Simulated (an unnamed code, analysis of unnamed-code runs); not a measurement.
## Charge state 0 of V_Si-V_C (Si site 2) basal in SiC (P6_3mc)

How does the lattice of SiC (P6_3mc) respond to V_Si-V_C (Si site 2) basal at charge 0, and which states lie at the filling edge? The model is a cell of 256 host atoms with 1 Si and 1 C taken out.

Calculated with the unnamed code; plane-wave PAW DFT, PBE; relaxation and single points of a defect supercell.

### 1. The structure

The cell holds 254 atoms: 127 Si and 127 C. Its edges and angles: a = 12.377 Å, b = 12.377 Å, c = 20.258 Å, α = 90.0°, β = 90.0°, γ = 120.0°. It derives from SiC (space group P6_3mc). Nearest the centre at fractional (0.292, 0.333, 0.609): C107 at 2.38 Å, Si74 at 2.38 Å, Si10 at 2.38 Å, C171 at 2.38 Å, Si84 at 2.39 Å, C93 at 2.39 Å, Si89 at 2.99 Å, C29 at 3.24 Å.

Screening for the image-charge correction: ε∞ = (7.02, 7.02, 7.32), ε0 = (10.34, 10.34, 11.03), computed on the host (DFPT, PBE).

The cell's shortest repeat is 12.4 Å.

Spin is on, and the cell's moment is fixed at 2 μB.

### 2. Relaxing the atoms, PBE

Each atom starts 0.05 Å or so off its site in a random direction: a symmetric start keeps its symmetry, and would miss off-centre moves and Jahn–Teller distortions. Forces are taken at the zone centre alone. The moment is locked at 2 μB to get this spin state; other moments, where tried, are runs of their own.

File q0_M2.relax_smeared/input.yaml:

```yaml
crystal:
  lattice:
    - [12.3765506, 1.2e-07, 0.0]
    - [-6.1882754, 10.71840718, 0.0]
    - [0.0, 0.0, 20.25839742]
  atoms:
    - { symbol: Si, position: [0.0, 0.0, 0.24992429] }
    - { symbol: Si, position: [0.08333333, 0.16666667, 0.1249519] }
[... 1 atom line left out ...]
    - { symbol: Si, position: [0.0, 0.0, 0.49992429] }
[... 3 atom lines left out ...]
    - { symbol: C, position: [0.16666667, 0.08333333, 0.46897211] }
    - { symbol: Si, position: [0.0, 0.0, 0.74992429] }
    - { symbol: Si, position: [0.08333333, 0.16666667, 0.6249519] }
[... 2 atom lines left out ...]
    - { symbol: C, position: [0.0, 0.0, 0.59365169] }
[... 1 atom line left out ...]
    - { symbol: C, position: [0.08333333, 0.16666667, 0.71897211] }
[... 4 atom lines left out ...]
    - { symbol: Si, position: [0.0, 0.25, 0.49992429] }
[... 3 atom lines left out ...]
    - { symbol: C, position: [0.16666667, 0.33333333, 0.46897211] }
    - { symbol: Si, position: [0.0, 0.25, 0.74992429] }
    - { symbol: Si, position: [0.08333333, 0.41666667, 0.6249519] }
[... 2 atom lines left out ...]
    - { symbol: C, position: [0.0, 0.25, 0.59365169] }
[... 1 atom line left out ...]
    - { symbol: C, position: [0.08333333, 0.41666667, 0.71897211] }
[... 8 atom lines left out ...]
    - { symbol: C, position: [0.16666667, 0.58333333, 0.46897211] }
[... 4 atom lines left out ...]
    - { symbol: C, position: [0.0, 0.5, 0.59365169] }
[... 12 atom lines left out ...]
    - { symbol: Si, position: [0.08333333, 0.91666667, 0.6249519] }
[... 9 atom lines left out ...]
    - { symbol: Si, position: [0.25, 0.0, 0.49992429] }
[... 4 atom lines left out ...]
    - { symbol: Si, position: [0.25, 0.0, 0.74992429] }
    - { symbol: Si, position: [0.33333333, 0.16666667, 0.6249519] }
[... 2 atom lines left out ...]
    - { symbol: C, position: [0.25, 0.0, 0.59365169] }
[... 1 atom line left out ...]
    - { symbol: C, position: [0.33333333, 0.16666667, 0.71897211] }
[... 4 atom lines left out ...]
    - { symbol: Si, position: [0.25, 0.25, 0.49992429] }
[... 3 atom lines left out ...]
    - { symbol: C, position: [0.41666667, 0.33333333, 0.46897211] }
    - { symbol: Si, position: [0.25, 0.25, 0.74992429] }
[... 2 atom lines left out ...]
    - { symbol: C, position: [0.25, 0.25, 0.84365169] }
    - { symbol: C, position: [0.33333333, 0.41666667, 0.71897211] }
[... 4 atom lines left out ...]
    - { symbol: Si, position: [0.25, 0.5, 0.49992429] }
[... 3 atom lines left out ...]
    - { symbol: C, position: [0.41666667, 0.58333333, 0.46897211] }
    - { symbol: Si, position: [0.25, 0.5, 0.74992429] }
    - { symbol: Si, position: [0.33333333, 0.66666667, 0.6249519] }
[... 2 atom lines left out ...]
    - { symbol: C, position: [0.25, 0.5, 0.59365169] }
[... 1 atom line left out ...]
    - { symbol: C, position: [0.33333333, 0.66666667, 0.71897211] }
[... 26 atom lines left out ...]
    - { symbol: Si, position: [0.58333333, 0.16666667, 0.6249519] }
[... 9 atom lines left out ...]
    - { symbol: Si, position: [0.5, 0.25, 0.49992429] }
[... 4 atom lines left out ...]
    - { symbol: Si, position: [0.5, 0.25, 0.74992429] }
    - { symbol: Si, position: [0.58333333, 0.41666667, 0.6249519] }
[... 2 atom lines left out ...]
    - { symbol: C, position: [0.5, 0.25, 0.59365169] }
[... 1 atom line left out ...]
    - { symbol: C, position: [0.58333333, 0.41666667, 0.71897211] }
[... 4 atom lines left out ...]
    - { symbol: Si, position: [0.5, 0.5, 0.49992429] }
[... 4 atom lines left out ...]
    - { symbol: Si, position: [0.5, 0.5, 0.74992429] }
    - { symbol: Si, position: [0.58333333, 0.66666667, 0.6249519] }
[... 2 atom lines left out ...]
    - { symbol: C, position: [0.5, 0.5, 0.59365169] }
[... 1 atom line left out ...]
    - { symbol: C, position: [0.58333333, 0.66666667, 0.71897211] }
[... 13 atom lines left out ...]
    - { symbol: C, position: [0.5, 0.75, 0.59365169] }
[... 12 atom lines left out ...]
    - { symbol: Si, position: [0.83333333, 0.16666667, 0.6249519] }
[... 34 atom lines left out ...]
    - { symbol: C, position: [0.75, 0.5, 0.59365169] }
[... 18 atom lines left out ...]
    - { symbol: C, position: [0.91666667, 0.83333333, 0.96897211] }
  host:
    repeats: [4, 4, 2]
    atoms:
      - { symbol: Si, position: [0.0, 0.0, 0.49984858] }
      - { symbol: Si, position: [0.33333333, 0.66666667, 0.24990381] }
      # ... 6 more atoms of the perfect host
basis:
  ecutwfc: 420
  xc_grid: 2
hamiltonian:
  xc: pbe
kpoints:
  mp_grid: { grid: [1, 1, 1] }
magnetization:
  spin_polarized: true
  initial_magnetization: 2
  spin_locking: { lock_magnetization: hard }
scf:
  occupations: { method: fermi_dirac, width: 0.01 }
  max_iter: 60
output:
  forces: true
  charged_corrections:
    epsilon: [7.02, 7.02, 7.32]
    static_epsilon: [10.34, 10.34, 11.03]
    defect_position: [0.291667, 0.333333, 0.609302]
relax:
  f_tol: 0.01
  max_steps: 80
  random_displacement: { amplitude: 0.05, seed: 8213 }
checkpoint:
  write: "../q0_M2.relax_smeared.run"
  compress: false
  write_wavefunctions: true
  write_every: 100000
```

Run with:

```sh
$ dft run input.yaml --threads 12 --pin off --max-ram 56524MiB --backend cuda --events-out ev --progress --plain --runs-dir out --max-vram 78GiB
```

Numbers of over 12 decimals in the logs are rounded to 6 here.

Output:

```text
[... repeated set-up lines and file paths are left out, and long positions are rounded to six places ...]
Engine: dft, aarch64-unknown-linux-gnu
Pseudopotentials: kind: paw
Pseudopotential: Si, paw, valence charge 4, recommended cutoff 420 eV (normal), Si.paw
Pseudopotential: C, paw, valence charge 4, recommended cutoff 420 eV (normal), C.paw
Functional definition: PBE
  parameter kappa = 0.804
  parameter beta = 0.066725
  exchange = pbe_x(kappa = kappa, mu = beta*pi^2/3)
  correlation = pbe_c(beta = beta)
[...]
Crystal: 254 atoms, lattice volume = 2687.416 Å³
Basis set: ecut = 420 eV, 52633 PW (Γ), exchange–correlation on 180×180×288 points (8 copies of the dense FFT grid, shifted against one another)
Bands: 763, of which v1, the nominal top of the filled ones, is band 508 counted from 1 (507 counted from 0)
Symmetry: 1 space group operations
k-points: 1
Non-local potential: Si, projectors of the file, l = 0: 2, l = 1: 2, l = 2: 2
Non-local potential: C, projectors of the file, l = 0: 2, l = 1: 2, l = 2: 1
PAW form: soft (Blöchl's): semilocal exchange-correlation on the pseudo side does not see the compensation charge
PAW one-centre angular grid: Si, 110 points (default); XC on 64 Gauss nodes
PAW one-centre angular grid: C, 110 points (default); XC on 64 Gauss nodes
Initial density: superposition of atomic densities (chi_scale 0.1, normalization cell)
Starting moments: Σ|m| = 2 μB on 254 of 254 sites
Initial wavefunctions: pseudopotential atomic-orbital guess
[...]
Functional: x = pbe(κ = 0.804, μ = 0.219515), c = pbe(β = 0.066725)
SCF iter   1: F=—  HF=-112872.922769 eV  |F-HF|=—  |Δ(HF+E_count)|=         —  Δρ=7.55e-2 (↑7.54e-2 ↓7.55e-2)  dr2=7.66e2  dr2_m=2.67e-1  M=2.000 μB ∫|m|=2.042 μB  β_m=0.30  ethr=3.10e-3  ⟨swp⟩=5.0  Hψ=6282  notcnv=0  defer=450
preconditioner: auto → Resta (q_TF=auto, 2.320 Å⁻¹)  ε∞=4.2  [insulator: Δε(μ)=0.084 eV  Ē_g=12.667 eV  σ=0.010 eV  W_gap=0.97  n_scr=572 (ndim 8)  ℏωp=22.8 eV  f_vac=0.000  D(μ)=2.95/eV (n_scr^D=2)  ε∞_Penn≈4.2]
spin=Collinear: Resta preconditioning applied to the charge; magnetization (m = ρ↑ − ρ↓) channel mixes plain (no charge-response kernel on spin).
SCF iter   2: F=—  HF=-112710.223179 eV  |F-HF|=—  |Δ(HF+E_count)|=    1.63e2  Δρ=4.16e-2 (↑4.15e-2 ↓4.16e-2)  dr2=2.25e2  dr2_m=3.04e-1  M=2.000 μB ∫|m|=2.045 μB  β_m=0.47  ethr=3.10e-3  ⟨swp⟩=3.0  Hψ=2795  notcnv=0  defer=492
[...]
SCF iter  12: F=-112646.086964 eV  HF=-112646.086964 eV  |F-HF|=5.40e-8  |Δ(HF+E_count)|=   2.81e-7  Δρ=1.10e-6 (↑1.10e-6 ↓1.03e-6)  dr2=1.44e-7  dr2_m=4.59e-9  M=2.000 μB ∫|m|=2.186 μB  ethr=6.90e-11  ⟨swp⟩=3.5  Hψ=2613  notcnv=0
SCF 1 converged in 12 iterations: F = -112646.086964 eV  dr2 = 1.44e-7
  greatest PAW one-centre occupation: 0.675 electrons in one spin orbital (limit 2), on the C atom at site 170 (counted from 0), in its partial waves of l = 0
relax step   1: F+E_penalty+E_count = -112646.08696437 eV  Δ(F+E_penalty+E_count) = +0.000e0 eV  max|allowed force component| = 2.327e0 eV/Å  Δτ_max = 0.0000 Å  (12 SCF iters, dr2 threshold 2.50e-6 eV, accepted)
[... the SCF cycles and remarks between the steps are left out from here to the last step ...]
relax step   2: F+E_penalty+E_count = -112652.30819805 eV  Δ(F+E_penalty+E_count) = -6.221e0 eV  max|allowed force component| = 1.219e0 eV/Å  Δτ_max = 0.1113 Å  (6 SCF iters, dr2 threshold 1.00e-4 eV, accepted)
relax step   3: F+E_penalty+E_count = -112654.54031410 eV  Δ(F+E_penalty+E_count) = -2.232e0 eV  max|allowed force component| = 1.690e-1 eV/Å  Δτ_max = 0.0963 Å  (6 SCF iters, dr2 threshold 9.28e-5 eV, accepted)
relax step   4: F+E_penalty+E_count = -112654.54444818 eV  Δ(F+E_penalty+E_count) = -4.134e-3 eV  max|allowed force component| = 9.783e-2 eV/Å  Δτ_max = 0.0484 Å  (7 SCF iters, dr2 threshold 1.79e-6 eV, accepted)
relax step   5: F+E_penalty+E_count = -112654.54881183 eV  Δ(F+E_penalty+E_count) = -4.364e-3 eV  max|allowed force component| = 1.391e-2 eV/Å  Δτ_max = 0.0186 Å  (6 SCF iters, dr2 threshold 5.98e-7 eV, accepted)
[...]
SCF 6 converged in 5 iterations: F = -112654.548880 eV  dr2 = 1.31e-8
relax step   6: F+E_penalty+E_count = -112654.54888029 eV  Δ(F+E_penalty+E_count) = -6.846e-5 eV  max|allowed force component| = 7.348e-3 eV/Å  Δτ_max = 0.0017 Å  (5 SCF iters, accepted)
[...]
SCF converged after 5 iterations
[...]
- { symbol: C, position: [0.833299, 0.166711, 0.219247] }
    - { symbol: C, position: [0.916454, 0.082994, 0.469141] }
    - { symbol: Si, position: [0.750196, 0.000502, 0.750103] }
    - { symbol: Si, position: [0.833411, 0.166142, 0.625351] }
    - { symbol: Si, position: [0.916918, 0.083824, 0.874837] }
    - { symbol: Si, position: [0.750060, 0.000272, 0.999930] }
    - { symbol: C, position: [0.750328, 0.000495, 0.593770] }
    - { symbol: C, position: [0.750186, 0.000476, 0.843830] }
    - { symbol: C, position: [0.833777, 0.167183, 0.719107] }
    - { symbol: C, position: [0.916774, 0.083637, 0.969021] }
    - { symbol: Si, position: [0.749891, 0.250028, 0.250012] }
    - { symbol: Si, position: [0.833233, 0.416724, 0.124956] }
    - { symbol: Si, position: [0.916529, 0.333305, 0.375080] }
    - { symbol: Si, position: [0.749805, 0.249849, 0.499929] }
    - { symbol: C, position: [0.749926, 0.250112, 0.093756] }
    - { symbol: C, position: [0.749810, 0.249860, 0.343871] }
    - { symbol: C, position: [0.833163, 0.416576, 0.219074] }
    - { symbol: C, position: [0.916639, 0.333063, 0.469226] }
    - { symbol: Si, position: [0.750168, 0.250627, 0.749965] }
    - { symbol: Si, position: [0.833338, 0.416945, 0.625241] }
    - { symbol: Si, position: [0.916907, 0.333758, 0.874766] }
    - { symbol: Si, position: [0.749975, 0.250217, 0.999840] }
    - { symbol: C, position: [0.749951, 0.250171, 0.593768] }
    - { symbol: C, position: [0.749998, 0.250270, 0.843713] }
    - { symbol: C, position: [0.833343, 0.416956, 0.719267] }
    - { symbol: C, position: [0.916716, 0.333515, 0.968984] }
    - { symbol: Si, position: [0.749848, 0.499875, 0.249924] }
    - { symbol: Si, position: [0.833228, 0.666724, 0.124947] }
    - { symbol: Si, position: [0.916343, 0.582933, 0.375036] }
    - { symbol: Si, position: [0.749427, 0.499925, 0.500243] }
    - { symbol: C, position: [0.749891, 0.500033, 0.093796] }
    - { symbol: C, position: [0.749763, 0.499695, 0.343672] }
    - { symbol: C, position: [0.833140, 0.666563, 0.219080] }
    - { symbol: C, position: [0.916215, 0.582675, 0.469098] }
    - { symbol: Si, position: [0.749918, 0.500305, 0.749962] }
    - { symbol: Si, position: [0.832482, 0.666260, 0.624974] }
    - { symbol: Si, position: [0.916666, 0.583602, 0.875000] }
    - { symbol: Si, position: [0.749994, 0.500254, 0.999939] }
    - { symbol: C, position: [0.749878, 0.499364, 0.593934] }
    - { symbol: C, position: [0.750169, 0.500472, 0.843819] }
    - { symbol: C, position: [0.833262, 0.666943, 0.719130] }
    - { symbol: C, position: [0.916674, 0.583615, 0.969149] }
    - { symbol: Si, position: [0.749787, 0.749871, 0.249930] }
    - { symbol: Si, position: [0.833259, 0.916797, 0.124998] }
    - { symbol: Si, position: [0.916180, 0.832662, 0.374912] }
    - { symbol: Si, position: [0.749241, 0.749237, 0.500184] }
    - { symbol: C, position: [0.749961, 0.750186, 0.093857] }
    - { symbol: C, position: [0.749700, 0.749815, 0.343650] }
    - { symbol: C, position: [0.833199, 0.916643, 0.219162] }
    - { symbol: C, position: [0.916097, 0.832472, 0.468971] }
    - { symbol: Si, position: [0.750002, 0.750421, 0.749967] }
    - { symbol: Si, position: [0.833039, 0.916905, 0.625168] }
    - { symbol: Si, position: [0.916779, 0.833783, 0.874878] }
    - { symbol: Si, position: [0.750085, 0.750346, 0.999990] }
    - { symbol: C, position: [0.751054, 0.751473, 0.593879] }
    - { symbol: C, position: [0.750393, 0.750684, 0.843834] }
    - { symbol: C, position: [0.833877, 0.917559, 0.719088] }
    - { symbol: C, position: [0.916779, 0.833766, 0.969067] }
```

Wall time 14 s (1 × NVIDIA GB200 with 12 threads of Arm Neoverse V2, shared host); peak memory 3.3 GiB.

The steps of the relaxation:

| step | energy less that of the first step (eV) | largest force component (eV/Å) |
| --- | --- | --- |
| 1 | 0.0000 | 2.3267 |
| 2 | -6.2212 | 1.2187 |
| 3 | -8.4533 | 0.1690 |
| 4 | -8.4575 | 0.0978 |
| 5 | -8.4618 | 0.0139 |
| 6 | -8.4619 | 0.0073 |

The atoms that moved most (Å, from the sites as typed, ahead of the random displacement, the mean shift of all atoms taken out):

| atom | dx | dy | dz | length |
| --- | --- | --- | --- | --- |
| C93 | 0.000 | 0.012 | 0.166 | 0.167 |
| C107 | -0.113 | 0.080 | -0.035 | 0.142 |
| C171 | 0.113 | 0.080 | -0.035 | 0.142 |
| Si84 | 0.001 | -0.030 | -0.027 | 0.040 |
| C24 | 0.011 | -0.010 | 0.032 | 0.036 |
| C88 | -0.010 | -0.010 | 0.032 | 0.035 |
| Si26 | 0.031 | 0.012 | 0.008 | 0.034 |
| Si152 | -0.031 | 0.011 | 0.008 | 0.034 |

The largest force component ends at 0.0073 eV/Å, within the tolerance of 0.01 eV/Å. The energy fell by 8.46 eV, counted from the randomly displaced start.

The atoms nearest to the centre after the run:

| atom | distance (Å) |
| --- | --- |
| Si74 | 2.403 |
| Si10 | 2.408 |
| Si84 | 2.422 |
| C171 | 2.522 |
| C107 | 2.524 |
| C93 | 2.556 |
| Si89 | 2.971 |
| C88 | 3.201 |
| C24 | 3.202 |
| C155 | 3.206 |
| C29 | 3.208 |
| Si152 | 3.209 |
| Si26 | 3.212 |
| Si162 | 3.214 |
| Si98 | 3.215 |
| C79 | 3.215 |

[end of part 1 of 2]

[Logs are printed without paths, hosts, clocks, repeated set-up lines and the standing remarks that a program may print on its own settings, such as how far it seeks lower states.]

[Hosts, paths, dates, database ids (printed as entryN), source tags and the programs' standing remarks are cut or masked in the printed files.]

[A defect's name tells the site on which it was built; relaxed atoms can leave that site.]

[For some hosts the program warned that the k-mesh of the response run may be too coarse for force constants and the static dielectric constant; such warnings are not shown here.]
